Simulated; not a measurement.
# The AlP/InP superlattice along [001]: levels across the interface, part 2 of 4

How do the two sides of the AlP/InP superlattice along [001] line up? Spin–orbit coupling is left out of the bands throughout.

DFT, LDA, plane-wave PAW, scalar-relativistic; PAW set soft_1.

So far: The starting structure; Relaxation.

### 3. Layer-resolved bands, DOS and potential

The main run: states along the in-plane path, weighed by the side they lie on, with the projected DOS and the planar potential.

Input file input.yaml:

```yaml
crystal:
  lattice:
    - [3.9993959544, 0.0, 0.0]
    - [0.0, 3.9993959544, 0.0]
    - [0.0, 0.0, 22.3764997423]
  atoms:
    - { symbol: Al, position: [0.0, 0.0, -0.0053533173] }
    - { symbol: P, position: [0.5, 0.0, 0.0525686568] }
    - { symbol: Al, position: [0.5, 0.5, 0.1105191549] }
    - { symbol: P, position: [0.0, 0.5, 0.1684681804] }
    - { symbol: Al, position: [0.0, 0.0, 0.2264145735] }
    - { symbol: P, position: [0.5, 0.0, 0.2843680372] }
    - { symbol: Al, position: [0.5, 0.5, 0.3422944808] }
    - { symbol: P, position: [0.0, 0.5, 0.3992521632] }
    - { symbol: In, position: [0.0, 0.0, 0.4670693023] }
    - { symbol: P, position: [0.5, 0.0, 0.5341723692] }
    - { symbol: In, position: [0.5, 0.5, 0.6013206168] }
    - { symbol: P, position: [0.0, 0.5, 0.6684750801] }
    - { symbol: In, position: [0.0, 0.0, 0.7356284954] }
    - { symbol: P, position: [0.5, 0.0, 0.8027772471] }
    - { symbol: In, position: [0.5, 0.5, 0.8698765645] }
    - { symbol: P, position: [0.0, 0.5, 0.9376929498] }
kpoints:
  mp_grid: { grid: [6, 6, 2] }
scf:
  occupations: { method: fermi_dirac, width: 0.02 }
  n_extra_bands: 19
hamiltonian:
  xc: lda
  pseudopotentials: { kind: paw, paw: { folder: soft_1 }, xc_functional: pbe }
output:
  forces: true
  stress: true
  write_potential: true
  volumetric_format: []
  dos:
    projected: true
    de: 0.05
    e_range: [-30, 12]
    nscf_kmesh: { grid: [10, 10, 2] }
    method: { smearing: { sigma: 0.1, scheme: gaussian } }
  eigenstates:
    kpoints:
      - [0.5, 0.5, 0.0]
      - [0.46428571, 0.46428571, 0.0]
      - [0.42857143, 0.42857143, 0.0]
      - [0.39285714, 0.39285714, 0.0]
      - [0.35714286, 0.35714286, 0.0]
      - [0.32142857, 0.32142857, 0.0]
      # [... 26 more points ...]
      - [0.5, 0.4, 0.0]
      - [0.5, 0.45, 0.0]
    e_range: [-8.0, 6.0]
    unfold:
      supercell_matrix: [[1, 0, 0], [0, 1, 0], [0, 0, 1]]
      layers: { axis: 3, edges: [0.11323, 0.29097, 0.60371, 0.79097] }
```

Run with:

```
> dft run input.yaml --threads 4 --pin off --max-ram 11264MiB --backend cpu --events-out ev --progress --plain --runs-dir out
```

Numbers of over 12 decimals in the logs are rounded to 6 here.

What it wrote:

```text
Warning: the atoms were moved onto the symmetric positions of the space group found under crystal.symmetry.tolerance 1.0e-5 (fractional; no operation is sought that the atoms, as they stand in a round, miss by more than twice it, and no atom is moved by as much as it), and the run uses the moved positions. Before a round's move an operation carried an atom to 2.09e-4 Å from where it should land, the largest such dist [...]
[...]
Crystal: 16 atoms, lattice volume = 357.916 Å³
Basis set: ecut = 420 eV, 6987 PW (Γ)
Bands: 71, of which v1, the nominal top of the filled ones, is band 52 counted from 1 (51 counted from 0)
Symmetry: 8 space group operations
[...]
k-points: 20 of 72
[...]
SCF iter   1: F=—  HF=-29696.856186 eV  |F-HF|=—  |Δ(HF+E_count)|=         —  Δρ=3.87e-2  dr2=8.01e0  ethr=3.10e-3  ⟨swp⟩=8.9  Hψ=7318  notcnv=0  defer=66
[...]
SCF iter   8: F=-29694.280910 eV  HF=-29694.280910 eV  |F-HF|=8.23e-9  |Δ(HF+E_count)|=   3.16e-8  Δρ=1.73e-6  dr2=1.46e-8  ethr=9.62e-11  ⟨swp⟩=23.4  Hψ=13328  notcnv=0
SCF 1 converged in 8 iterations: F = -29694.280910 eV  dr2 = 1.46e-8
[...]
NSCF: frozen V_eff on 42 k-points
[...]
SCF converged after 8 iterations
Free energy (F): -29694.280910 eV
[...]
Internal energy: -29694.280910 eV  (E = F + TS)
E sigma→0 (E₀):  -29694.280910 eV
Fermi energy:    6.777385 eV
[...]
--- Forces (eV/Å), atoms counted from 1 ---
  atom   1  Al     0.00000000     0.00000000     0.00028523
  atom   2  P     -0.00000000     0.00000000     0.00026434
  atom   3  Al    -0.00000000     0.00000000     0.00028034
  atom   4  P      0.00000000     0.00000000     0.00000000
  atom   5  Al     0.00000000     0.00000000    -0.00028034
  atom   6  P      0.00000000     0.00000000    -0.00026434
  atom   7  Al     0.00000000     0.00000000    -0.00028523
  atom   8  P      0.00000000     0.00000000     0.00105777
  atom   9  In    -0.00000000     0.00000000    -0.00044498
  atom  10  P     -0.00000000     0.00000000     0.00095144
  atom  11  In     0.00000000     0.00000000    -0.00079705
  atom  12  P     -0.00000000     0.00000000     0.00000000
  atom  13  In    -0.00000000     0.00000000     0.00079705
  atom  14  P      0.00000000     0.00000000    -0.00095144
  atom  15  In     0.00000000     0.00000000     0.00044498
  atom  16  P      0.00000000     0.00000000    -0.00105777
  max |Σ_I F_I| component: 2.52e-28 eV/Å
--- Stress (GPa, compression-positive) ---
       -0.492121       0.000000       0.000000
        0.000000      -0.492121       0.000000
        0.000000       0.000000       0.002890
  P = ⅓ Tr σ = -0.3271 GPa (-3.271 kbar)
--- Band table (eV; the first three rows and the last of 20) ---
  k-point 0: bands = [... 48 lower, 5.6913, 6.0788, 6.2877, 6.2877, 7.2532, 7.6750, 7.6890, 8.0231, ... 15 higher]
  k-point 1: bands = [... 48 lower, 5.8340, 5.8340, 6.2519, 6.2519, 7.2791, 7.6272, 7.8498, 8.1196, ... 15 higher]
  k-point 2: bands = [... 48 lower, 5.7086, 5.7603, 5.7863, 6.2227, 7.7009, 8.2417, 8.3344, 8.6785, ... 15 higher]
  k-point 19: bands = [... 48 lower, 3.7947, 3.8033, 3.8146, 3.8146, 7.8340, 7.8597, 8.0375, 8.0703, ... 15 higher]
```

Wall time 55 s (4 threads of AMD EPYC 7R13 (Zen 3), shared host); peak memory 1.4 GiB.

This step gave:

```
free energy                                    : -29694.2809 eV
Fermi energy                                   : 6.777 eV
symmetry operations                            : 8
pressure                                       : -0.3271 GPa
gap on the k-mesh                              : 0.9656 eV
zero of energy                                 : valence-band maximum
share of occupied states in no projected shell : 0.004 of the occupied states in the window
```

A(k,E), total over k along the path and E. Zero: valence-band maximum.

Ten even steps from '0' (0.0 eV⁻¹) to '9' (16.0 eV⁻¹), each cell a mean:
```
01421333565443434422000012463235210
13123225335423332210011001223411331
31134552334344344433222224442121013
45532201002322323322333331223554664
11211100000132222212222212000002111
12100000000012221110000000000000121
00000000000000000000000000000000000
00000000000000100000000000000000000
00000000001343223221111000000000000
00000000343233443344433544100000000
00000135323522222324466432652000000
00014642221245553332222456446640000
55774223244543335323113212453249765
98644212335322222342210111225752399
44322333442112221112110000000245434
00122233101210001201211000000000000
00000220220000000010020000000000000
00003112111221112112202122122200000
33654422210000000011232344444578643
55311100001100100110112222121100255
00000000000000000000000000000000000
00000000000000000000000000000000000
```
Columns: k along the path (Å⁻¹) from 0 to 2.68; rows upwards: E (eV) from -7.21 to 4.1.

A(k,E), AlP middle over k along the path and E. Zero: valence-band maximum.

Ten even steps from '_' (0.01 eV⁻¹) to '@' (3.06 eV⁻¹), each cell a mean:
```
__..==::..----==%%##**++++======++--..--______..::==++**--::::++--..__
::--..::--::--**==++==------==--....::____......__..==--==--..__----::
::....::--====....--==::--::..::==++--::..__..::--++++==--......__..::
--====::::::________--==..::::::::::..::--======--....__::====--====--
....::::....__________::==::..::::::..::--..........________..--..__..
::::..__________________::--==--::::::__________________________..::::
__________________________......______________________________________
______________________________________________________________________
____________________..::::..........__________________________________
________________----::..--======----==----..__........________________
____________====--::==++::::::::::--::====**##**==------::____________
______..==##==::::::::::======++------::----==**##@@**--==**==________
******##==::::--::==--++==------++----==--::--::..::++##::..--@@####**
******----..__..::::====++++**++==++==::::..____......::##**--..--****
**++--......::--==**==::::::::::..::::::....______________--**++==++**
____::==----==++::__..::..______..::____::....__________________..____
__________::::__::::..______________::____::__..______________________
________--::::--::::::::::::::::::::::::::__::::--::::------__________
--==##**++==::::..____________________::--================++##%%##==--
====::..____________________________________..::::::..::..______::++==
______________________________________________________________________
______________________________________________________________________
```
Columns: k along the path (Å⁻¹) from 0 to 2.68; rows upwards: E (eV) from -7.21 to 4.1.

A(k,E), InP middle over k along the path and E. Zero: valence-band maximum.

Values in eV⁻¹, 12 rows by 16 columns, each cell a mean:
```
0.48 0.79 0.84 0.83 1.30 1.12 1.02 1.10 0.62 0.22 0.14 0.18 0.85 1.11 1.11 0.46
1.25 1.04 1.25 1.00 0.82 1.26 1.47 1.31 0.86 0.67 0.65 0.65 0.86 1.08 0.77 1.29
0.71 0.64 0.30 0.08 0.03 0.39 0.64 0.53 0.46 0.57 0.54 0.43 0.22 0.26 0.78 0.70
0.07 0.03 0.02 0.02 0.02 0.04 0.09 0.05 0.03 0.03 0.03 0.03 0.02 0.02 0.02 0.07
0.01 0.01 0.02 0.03 0.30 0.96 1.04 1.04 0.75 0.53 0.44 0.11 0.03 0.02 0.01 0.01
0.02 0.03 0.25 0.94 1.08 0.81 0.77 0.74 1.02 1.38 1.40 1.38 1.07 0.10 0.03 0.02
0.57 1.14 1.29 0.97 1.00 1.38 1.38 1.31 0.63 0.31 0.54 0.73 1.05 1.54 1.19 0.59
2.09 1.39 1.09 1.10 0.89 0.24 0.30 0.32 0.76 0.49 0.36 0.41 0.55 1.13 1.54 2.18
0.11 0.24 0.42 0.43 0.32 0.32 0.10 0.25 0.36 0.45 0.22 0.04 0.03 0.04 0.10 0.11
0.06 0.36 0.56 0.41 0.28 0.25 0.23 0.24 0.27 0.44 0.58 0.38 0.46 0.49 0.15 0.06
1.39 1.01 0.67 0.53 0.38 0.34 0.31 0.32 0.46 0.67 0.86 1.26 1.11 0.98 1.29 1.47
0.03 0.02 0.02 0.01 0.01 0.01 0.01 0.01 0.01 0.02 0.02 0.03 0.02 0.02 0.02 0.03
```
Columns: k along the path (Å⁻¹) from 0 to 2.68; rows upwards: E (eV) from -7.21 to 4.1.

Peaks of A(k,E) at the labelled points: for each region the eleven nearest the zero at most, each over 6 % of that point's highest, less those above the energy where the solved bands run out; weight and spread sum the levels within three half widths or 0.3 eV, so near peaks share levels. Peaks of the spectral function, the first 40 of 88 rows:

| point | weight on | E (eV) | A (1/eV) | weight near the peak | rms spread of levels (eV) |
| --- | --- | --- | --- | --- | --- |
| M | total | -3.43 | 13.25 | 4 | 0.126 |
| M | total | -3.17 | 14.35 | 6 | 0.211 |
| M | total | -2.83 | 41.48 | 8 | 0.033 |
| M | total | -2.41 | 25.74 | 4 | 0.002 |
| M | total | 1.35 | 12.87 | 2 | 0.002 |
| M | total | 2.05 | 13.21 | 2 | 0 |
| M | total | 2.45 | 24.73 | 4 | 0.007 |
| M | total | 3.01 | 13.88 | 4 | 0.087 |
| M | total | 3.19 | 13.87 | 4 | 0.087 |
| M | total | 4.19 | 12.78 | 2 | 0.004 |
| M | AlP middle | -3.43 | 4.467 | 1.236 | 0.124 |
| M | AlP middle | -3.17 | 3.71 | 1.428 | 0.181 |
| M | AlP middle | -2.83 | 4.725 | 0.874 | 0.033 |
| M | AlP middle | -2.41 | 6.173 | 0.973 | 0.002 |
| M | AlP middle | 1.35 | 2.982 | 0.466 | 0.002 |
| M | AlP middle | 2.05 | 1.8 | 0.269 | 0 |
| M | AlP middle | 2.45 | 4.121 | 0.656 | 0.005 |
| M | AlP middle | 3.01 | 1.372 | 0.71 | 0.074 |
| M | AlP middle | 3.19 | 3.554 | 0.71 | 0.074 |
| M | AlP middle | 4.19 | 2.512 | 0.393 | 0.004 |
| M | InP middle | -3.17 | 1.587 | 0.362 | 0.171 |
| M | InP middle | -2.83 | 11.88 | 2.013 | 0.018 |
| M | InP middle | -2.41 | 3.132 | 0.473 | 0.002 |
| M | InP middle | 1.35 | 1.746 | 0.27 | 0.002 |
| M | InP middle | 2.05 | 2.791 | 0.424 | 0 |
| M | InP middle | 2.45 | 5.088 | 0.808 | 0.005 |
| M | InP middle | 3.01 | 3.663 | 0.792 | 0.08 |
| M | InP middle | 3.19 | 1.824 | 0.792 | 0.08 |
| M | InP middle | 4.19 | 2.218 | 0.347 | 0.004 |
| Γ | total | -2.11 | 13.18 | 2 | 0 |
| Γ | total | -1.67 | 16.84 | 6 | 0.075 |
| Γ | total | -1.51 | 21.68 | 6 | 0.075 |
| Γ | total | -0.85 | 13.13 | 4 | 0.122 |
| Γ | total | -0.59 | 13.4 | 4 | 0.122 |
| Γ | total | -0.21 | 7.46 | 3 | 0.098 |
| Γ | total | -0.01 | 12.86 | 3 | 0.098 |
| Γ | total | 0.97 | 6.692 | 1 | 0 |
| Γ | total | 1.39 | 12.84 | 2 | 0.007 |
| Γ | total | 1.75 | 8.111 | 2 | 0.048 |
| Γ | total | 1.83 | 8.227 | 2 | 0.048 |

The DOS has structure finer than the step of the table below, so its rows give means over 1 eV, whole bins alone (the curve runs from -16.2 to 3.92 eV). Peaks (eV: height): total -14.1: 120, -2.0: 15.3; P 3p -2.4: 9.53, -2.0: 10.6, -1.5: 9.45, -1.1: 8.14; P 3s -14.3: 1.63, -9.8: 6.96, 2.5: 1.70; Al 3p -2.7: 1.84, -2.4: 1.96, -2.0: 2.15, 2.6: 2.13; In 5p -9.4: 1.75, -2.8: 1.52, -2.4: 1.93, 2.5: 2.15.

DOS against E, zero at the valence-band maximum; means over each step; 7 of 8 lines; values in states/eV/cell:

| E (eV) | total | P 3p | P 3s | Al 3p | In 5p | In 5s | Al 3s |
| --- | --- | --- | --- | --- | --- | --- | --- |
| -15 | 0.217 | 3.7e-4 | 0.0120 | 4.3e-5 | 0.00231 | 3.4e-4 | 1.9e-5 |
| -14 | 39.8 | 0.276 | 0.397 | 0.0142 | 0.0789 | 0.0181 | 0.00420 |
| -13 | 0 | 0 | 0 | 0 | 0 | 0 | 0 |
| -12 | 0.411 | 0.00665 | 0.207 | 0.0261 | 0.0159 | 0.0615 | 0.0898 |
| -11 | 3.59 | 0.121 | 1.77 | 0.477 | 0.317 | 0.395 | 0.431 |
| -10 | 9.16 | 0.217 | 5.28 | 1.43 | 0.968 | 0.553 | 0.437 |
| -9 | 2.84 | 0.0303 | 1.76 | 0.182 | 0.604 | 0.0858 | 0.0207 |
| -8 | 0 | 0 | 0 | 0 | 0 | 0 | 0 |
| -7 | 0 | 0 | 0 | 0 | 0 | 0 | 0 |
| -6 | 5.13 | 2.56 | 0.133 | 0.218 | 0.251 | 1.40 | 0.524 |
| -5 | 6.83 | 3.54 | 0.483 | 0.395 | 0.272 | 0.867 | 1.20 |
| -4 | 3.90 | 2.20 | 0.339 | 0.539 | 0.239 | 0.283 | 0.253 |
| -3 | 9.66 | 6.00 | 0.271 | 1.43 | 1.36 | 0.239 | 0.258 |
| -2 | 12.9 | 8.91 | 0.196 | 1.63 | 1.63 | 0.191 | 0.158 |
| -1 | 8.57 | 6.61 | 0.0738 | 0.627 | 1.000 | 0.0705 | 0.0433 |
| 0 | 1.03 | 0.877 | 0.00508 | 0.0236 | 0.0965 | 0.00349 | 0.00198 |
| 1 | 0.246 | 0.0162 | 0.0460 | 0.109 | 0.0205 | 0.00797 | 0.0190 |
| 2 | 5.70 | 0.906 | 0.921 | 1.10 | 0.925 | 0.703 | 0.460 |
| 3 | 11.3 | 2.43 | 1.30 | 1.88 | 1.69 | 1.31 | 1.08 |

Simulated valence spectra by photon energy, shown to 13 eV, since a deeper line would dwarf them at some energies; the 100 % can be that line's tail at the edge; this run's widths, added to any smearing of the DOS itself: Gaussian 0.2 eV, Lorentzian 0.05 eV. The intensity by binding energy, zero at the valence-band maximum; values in % of the maximum within 13 eV:

| binding energy (eV) | 21.2 eV | 60 eV | 150 eV | 1486.7 eV | 9251.7 eV |
| --- | --- | --- | --- | --- | --- |
| -1.0 | 0.320 | 0.456 | 0.338 | 0.197 | 0.104 |
| -0.5 | 0.575 | 0.699 | 0.595 | 0.299 | 0.152 |
| 0.0 | 6.66 | 6.69 | 6.76 | 2.62 | 0.986 |
| 0.5 | 33.5 | 30.9 | 33.4 | 12.5 | 5.40 |
| 1.0 | 72.2 | 62.6 | 71.8 | 26.0 | 12.5 |
| 1.5 | 93.4 | 79.7 | 93.2 | 34.0 | 18.1 |
| 2.0 | 98.7 | 83.0 | 98.7 | 36.3 | 20.8 |
| 2.5 | 83.2 | 69.9 | 83.3 | 32.8 | 22.1 |
| 3.0 | 66.8 | 56.4 | 66.8 | 28.7 | 21.7 |
| 3.5 | 52.2 | 46.8 | 55.5 | 23.5 | 17.9 |
| 4.0 | 15.3 | 17.0 | 19.3 | 11.2 | 11.7 |
| 4.5 | 18.9 | 21.6 | 24.6 | 15.5 | 17.5 |
| 5.0 | 34.5 | 36.6 | 43.4 | 26.0 | 29.2 |
| 5.5 | 66.3 | 65.1 | 80.9 | 49.3 | 68.0 |
| 6.0 | 15.7 | 15.5 | 19.2 | 13.2 | 23.2 |
| 6.5 | 0.741 | 1.44 | 0.967 | 0.870 | 0.946 |
| 7.0 | 0.369 | 1.21 | 0.536 | 0.649 | 0.526 |
| 7.5 | 0.264 | 1.28 | 0.446 | 0.673 | 0.473 |
| 8.0 | 0.246 | 1.53 | 0.492 | 0.837 | 0.574 |
| 8.5 | 0.342 | 2.20 | 0.794 | 1.36 | 1.01 |
| 9.0 | 5.20 | 22.0 | 11.5 | 18.3 | 16.0 |
| 9.5 | 23.4 | 91.9 | 62.9 | 86.3 | 82.5 |
| 10.0 | 22.7 | 81.1 | 66.9 | 83.3 | 85.1 |
| 10.5 | 13.7 | 44.5 | 37.4 | 46.3 | 49.5 |
| 11.0 | 8.26 | 28.3 | 23.6 | 29.7 | 33.1 |
| 11.5 | - | 17.5 | 13.3 | 17.7 | 19.8 |
| 12.0 | - | 9.64 | 1.44 | 4.43 | 2.26 |
| 12.5 | - | 15.5 | 1.10 | 6.03 | 1.92 |

Maxima picked by a test of local sharpness, so broad peaks and shoulders can be missing; peaks within 0.45 eV of a curve's cut are left out. Valence peaks, by row:

| photon energy (eV) | binding energy (eV) | height (% of the maximum within 13 eV) | main shell | its share (%) |
| --- | --- | --- | --- | --- |
| 21.2 | 9.757 | 26.61 | P 3s | 40.55 |
| 21.2 | 5.457 | 66.62 | P 3p | 80.13 |
| 21.2 | 4.457 | 19.12 | P 3p | 81.14 |
| 21.2 | 3.057 | 67.32 | P 3p | 77.6 |
| 21.2 | 2.307 | 94.7 | P 3p | 80.93 |
| 21.2 | 2.007 | 100 | P 3p | 82.63 |
| 21.2 | 1.507 | 93.82 | P 3p | 84.58 |
| 21.2 | 1.057 | 75.24 | P 3p | 86.17 |
| 60 | 14.06 | 10700 | In 4d | 99.94 |
| 60 | 9.757 | 100 | P 3s | 47.45 |
| 60 | 5.407 | 65.86 | P 3p | 63.65 |
| 60 | 4.457 | 21.85 | P 3p | 56.13 |
| 60 | 3.057 | 57.13 | P 3p | 72.32 |
| 60 | 2.307 | 79.27 | P 3p | 76.46 |
| 60 | 2.007 | 84.06 | P 3p | 77.73 |
| 60 | 1.507 | 80.04 | P 3p | 78.4 |
| 60 | 1.057 | 65.03 | P 3p | 78.84 |
| 150 | 14.06 | 589.7 | In 4d | 98.51 |
| 150 | 9.757 | 78.15 | P 3s | 81.4 |
| 150 | 5.457 | 81.24 | P 3p | 70.56 |
| 150 | 4.457 | 24.87 | P 3p | 66.98 |
| 150 | 3.057 | 67.61 | P 3p | 82.97 |
| 150 | 2.307 | 94.43 | P 3p | 87.15 |
| 150 | 2.007 | 100 | P 3p | 88.72 |
| 150 | 1.507 | 93.64 | P 3p | 90.99 |
| 150 | 1.057 | 74.67 | P 3p | 93.23 |
| 1487 | 14.06 | 4029 | In 4d | 99.88 |
| 1487 | 9.757 | 100 | P 3s | 72.29 |
| 1487 | 5.657 | 52.27 | In 5s | 44.49 |
| 1487 | 4.457 | 15.7 | P 3s | 29.49 |
| 1487 | 3.057 | 29.25 | P 3p | 47.92 |
| 1487 | 2.357 | 36.77 | P 3p | 55.6 |
| 1487 | 2.057 | 37.18 | P 3p | 59.23 |
| 1487 | 1.507 | 34.15 | P 3p | 62.35 |
| 9252 | 14.06 | 1123 | In 4d | 99.66 |
| 9252 | 9.757 | 100 | P 3s | 74.08 |
| 9252 | 5.707 | 88.57 | In 5s | 83.21 |
| 9252 | 3.057 | 22.33 | In 5p | 33.67 |
| 9252 | 2.357 | 24.29 | In 5p | 38.39 |
| 9252 | 1.557 | 18.27 | In 5p | 42.64 |

The planar mean, electrostatic potential oscillates, so the rows of the table below give means over windows of 1 Å about each position, cut where the curve ends. Its maxima inside the range that stand out by 2 % of the span (Å: eV): 2.5: -0.431, 5.1: -0.388, 7.6: -0.433, 9.7: -2.40, 11.3: -2.46, 12.7: -2.43, 14.3: -2.42, 15.7: -2.41, 17.3: -2.40, 18.6: -2.41, 20.3: -2.33. Its minima: 1.2: -4.62, 3.7: -4.61, 6.4: -4.61, 9.0: -4.39, 10.4: -4.82, 11.9: -4.13, 13.4: -4.81, 14.9: -4.11, 16.4: -4.80, 17.9: -4.10, 19.4: -4.79, 21.0: -4.42.

From the valence-band maximum. The planar mean, electrostatic potential by z; means over each step:

| z (Å) | planar mean, electrostatic potential (eV) |
| --- | --- |
| 0 | -1.51 |
| 1 | -4.05 |
| 2 | -2.01 |
| 3 | -2.22 |
| 4 | -3.96 |
| 5 | -1.08 |
| 6 | -3.65 |
| 7 | -2.73 |
| 8 | -1.66 |
| 9 | -3.87 |
| 10 | -3.61 |
| 11 | -3.44 |
| 12 | -3.61 |
| 13 | -3.62 |
| 14 | -3.44 |
| 15 | -3.61 |
| 16 | -3.60 |
| 17 | -3.46 |
| 18 | -3.61 |
| 19 | -3.60 |
| 20 | -3.44 |
| 21 | -3.94 |
| 22 | -1.73 |

[end of part 2 of 4]

[Logs are printed without paths, hosts, clocks, repeated set-up lines and the standing remarks that a program may print on its own settings, such as how far it seeks lower states.]

[Hosts, paths, dates, database ids (printed as entryN), source tags and the programs' standing remarks are cut or masked in the printed files.]

[Maps of the electrostatic potential energy from the program leave out the sawtooth potential of an applied field or a dipole correction, so their vacuum need not be flat; work functions include it.]
